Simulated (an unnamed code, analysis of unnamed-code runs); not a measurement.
# MgSc2S4 (Fd-3m), nudged elastic band: Mg_i by the interstitialcy path (q = 0), part 2 of 2

How high is the barrier when Mg changes place in MgSc2S4 (Fd-3m)? The case: Mg_i by the interstitialcy path, charge 0, in a cell of 56 host atoms with 1 Mg put in.

unnamed code; plane-wave PAW DFT, PBEsol; nudged elastic band between two relaxed defect structures.

So far: The structure; Relaxation of the start point, charge 0; Relaxation of the end point, charge 0; Nudged elastic band, charge 0.

In doubt: the saddle or end points were not verified (step 4), which bears on barriers.

### 4. Nudged elastic band, charge 0 (continued)

Images along the path:

```csv
image,path (Å),energy (eV),"Mg5: x, y, z (Å)"
0,0.000,0.0000,"2.648, 2.643, 3.072"
1,1.194,-0.2740,"1.935, 3.354, 3.544"
2,2.388,-0.8370,"1.725, 3.660, 3.726"
3,3.582,-0.9370,"2.030, 3.368, 4.122"
4,4.777,-0.4510,"2.660, 2.675, 4.684"
5,5.971,0.0410,"2.669, 2.665, 4.928"
6,6.381,0.0230,"2.676, 2.676, 4.979"
```

Numbers from this step:

```yaml
free_energy: -79407.5546 eV
barrier_forward: 0.04106 eV
barrier_backward: 0.01890 eV
end_less_start: 0.02216 eV
hop_length: 1.895 Å
```

Track of the atom that was set to move:

```csv
image,x (Å),y (Å),z (Å),nearest neighbour,distance (Å)
0,2.632,2.628,0.279,S,2.297
1,2.639,2.615,0.481,S,2.272
2,2.051,1.96,1.026,S,2.31
3,1.644,1.524,1.508,S,2.462
4,1.735,1.731,1.567,S,2.424
5,2.401,2.399,2.085,S,2.318
6,2.654,2.651,2.174,S,2.32
```

The band met its tolerance of 0.04 eV/Å after 17 iterations, with image 5 on top (the start counts as 0). Mg5, which moves farthest between the ends, has 4 S at 2.32 to 2.64 Å nearest at the start and 4 S at 2.28 to 2.42 Å at the top. Image 3 lies 0.937 eV under the start, so a lower structure than the start lies on the path, and the climb from it is at least 0.98 eV. In at least one step between neighbouring images a covalent bond changes partner or an atom goes far. The images sample such a step coarsely, so the top may lie higher.

### 5. Single point at the start point, PBEsol, denser k-mesh

Three single points on a mesh of more k-points (start, top, end) test the sampling. The start is shown; top and end are run alike.

This step: plane-wave PAW DFT, PBEsol; single point of a defect supercell on a structure of the PBEsol path.

q0.start.mesh/input.yaml reads:

```yaml
crystal:
  lattice:
    - [10.5807131, 0.0, 0.0]
    - [0.0, 10.5807131, 0.0]
    - [0.0, 0.0, 10.5807131]
  atoms:
    - { symbol: Mg, position: [-0.00029994, -0.0006057, -0.00088209] }
    - { symbol: Mg, position: [-0.00529741, 0.50594953, 0.49575189] }
[... 1 atom line left out ...]
    - { symbol: Mg, position: [0.50076406, 0.50045459, -0.00143267] }
    - { symbol: Mg, position: [0.25025636, 0.24978241, 0.29029624] }
[... 11 atom lines left out ...]
    - { symbol: Sc, position: [0.39148138, 0.10816251, 0.84755733] }
[... 3 atom lines left out ...]
    - { symbol: Sc, position: [0.10844687, 0.39120698, 0.84771228] }
[... 3 atom lines left out ...]
    - { symbol: S, position: [0.38542305, 0.11509709, 0.12980921] }
[... 3 atom lines left out ...]
    - { symbol: S, position: [0.36345309, 0.36312416, 0.86735449] }
[... 7 atom lines left out ...]
    - { symbol: S, position: [0.10952703, 0.10924717, 0.38342044] }
[... 3 atom lines left out ...]
    - { symbol: S, position: [0.39033029, 0.39004785, 0.38434345] }
[... 7 atom lines left out ...]
    - { symbol: S, position: [0.13642923, 0.13610061, 0.8653143] }
[... 3 atom lines left out ...]
    - { symbol: S, position: [0.11543095, 0.38508296, 0.12971973] }
[... 3 atom lines left out ...]
    - { symbol: Mg, position: [0.24875311, 0.24837524, 0.0263577] }
basis:
  ecutwfc: 420
  xc_grid: 2
hamiltonian:
  xc: pbesol
kpoints:
  mp_grid: { grid: [2, 2, 2], shift: [0.5, 0.5, 0.5] }
scf:
  occupations: { method: fixed }
  max_iter: 100
output:
  forces: true
  eigenvalues: true
checkpoint:
  write: "../q0.start.mesh.run"
  compress: false
  write_wavefunctions: false
  write_every: 100000
```

On the command line:

```console
> dft run input.yaml --threads 32 --pin off --max-ram 84787MiB --backend cuda --events-out ev --progress --plain --runs-dir out --max-vram 78GiB
```

Numbers of over 12 decimals in the logs are rounded to 6 here.

Log:

```text
[...]
Crystal: 57 atoms, lattice volume = 1184.527 Å³
Basis set: ecut = 420 eV, 23031 PW (Γ), exchange–correlation on 144×144×144 points (8 copies of the dense FFT grid, shifted against one another)
Bands: 286, of which v1, the nominal top of the filled ones, is band 229 counted from 1 (228 counted from 0)
[...]
SCF iter   1: F=—  HF=-79407.784421 eV  |F-HF|=—  |Δ(HF+E_count)|=         —  Δρ=6.17e-3  dr2=7.98e-1  ethr=1.77e-3  ⟨swp⟩=5.0  Hψ=3647  notcnv=0  defer=214
[...]
SCF iter   2: F=—  HF=-79407.599936 eV  |F-HF|=—  |Δ(HF+E_count)|=   1.84e-1  Δρ=2.61e-3  dr2=8.90e-2  ethr=1.74e-4  ⟨swp⟩=2.0  Hψ=1843  notcnv=0  defer=220
[...]
automatic band count: iteration 5 solves 266 bands in place of 286: the levels show a gap, and the empty bands left out lie too high to hold charge; the band table lists the bands solved (type scf.n_e [...]
[...]
SCF iter   9: F=—  HF=-79407.579928 eV  |F-HF|=—  |Δ(HF+E_count)|=   1.28e-6  Δρ=3.97e-6  dr2=4.25e-7  ethr=3.09e-10  ⟨swp⟩=2.5  Hψ=1646  notcnv=0  defer=128
SCF iter  10: F=-79407.579928 eV  HF=-79407.579928 eV  |F-HF|=3.25e-8  |Δ(HF+E_count)|=   7.16e-8  Δρ=1.77e-6  dr2=7.41e-8  ethr=2.18e-11  ⟨swp⟩=13.0  Hψ=5379  notcnv=0
SCF 1 converged in 10 iterations: F = -79407.579928 eV  dr2 = 7.41e-8
[...]
SCF converged after 10 iterations
[...]
```

The job ended after 2.4 s (1 × NVIDIA GB200 with 32 threads of Arm Neoverse V2, shared host; peak memory 1.2 GiB; 4.8 s of CPU time).

Numbers from this step:

* free energy: -79407.5799 eV

### 6. Barrier from single points, PBEsol, denser k-mesh

Analysis of the runs above: barrier from PBEsol single points on the PBEsol path.

It gives:

* barrier forward: 0.01554 eV
* barrier backward: 0.01274 eV
* end less start: 0.002793 eV

This gives 0.016 eV against the band's 0.041 eV (backward 0.013 against 0.019 eV). This mesh holds only the band's own point and its sign variants, so it tests the average over those and no finer sampling.

### 7. What came out

```
barrier forward                                   : 0.04 eV (in doubt, see below)
barrier backward                                  : 0.02 eV
end less start                                    : 0.02 eV
hop length                                        : 1.90 Å
band iterations, as the log counts them           : 17
barrier from single points, PBEsol, denser k-mesh : 0.02 eV (in doubt, see below)
```

The top of the band lies 0.04 eV above the start and 0.02 eV above the end. Image 3 lies 0.937 eV under the start, so a lower structure than the start lies on the path, and the climb from it is at least 0.98 eV. In at least one step between neighbouring images a covalent bond changes partner or an atom goes far. The images sample such a step coarsely, so the top may lie higher. On the mesh of more k-points the top lies 0.02 eV above the start and 0.01 eV above the end, so the band's own sampling is not converged. The move is shared: Mg5 goes 1.91 Å and Mg57, whose hop length is listed, 1.90 Å. The order of the top as a saddle was not checked for all atoms, so a bent path could be lower. Keep in mind: one k-point off the zone centre stands for the whole zone.

[Logs are printed without paths, hosts, clocks, repeated set-up lines and the standing remarks that a program may print on its own settings, such as how far it seeks lower states.]

[Hosts, paths, dates, database ids (printed as entryN), source tags and the programs' standing remarks are cut or masked in the printed files.]
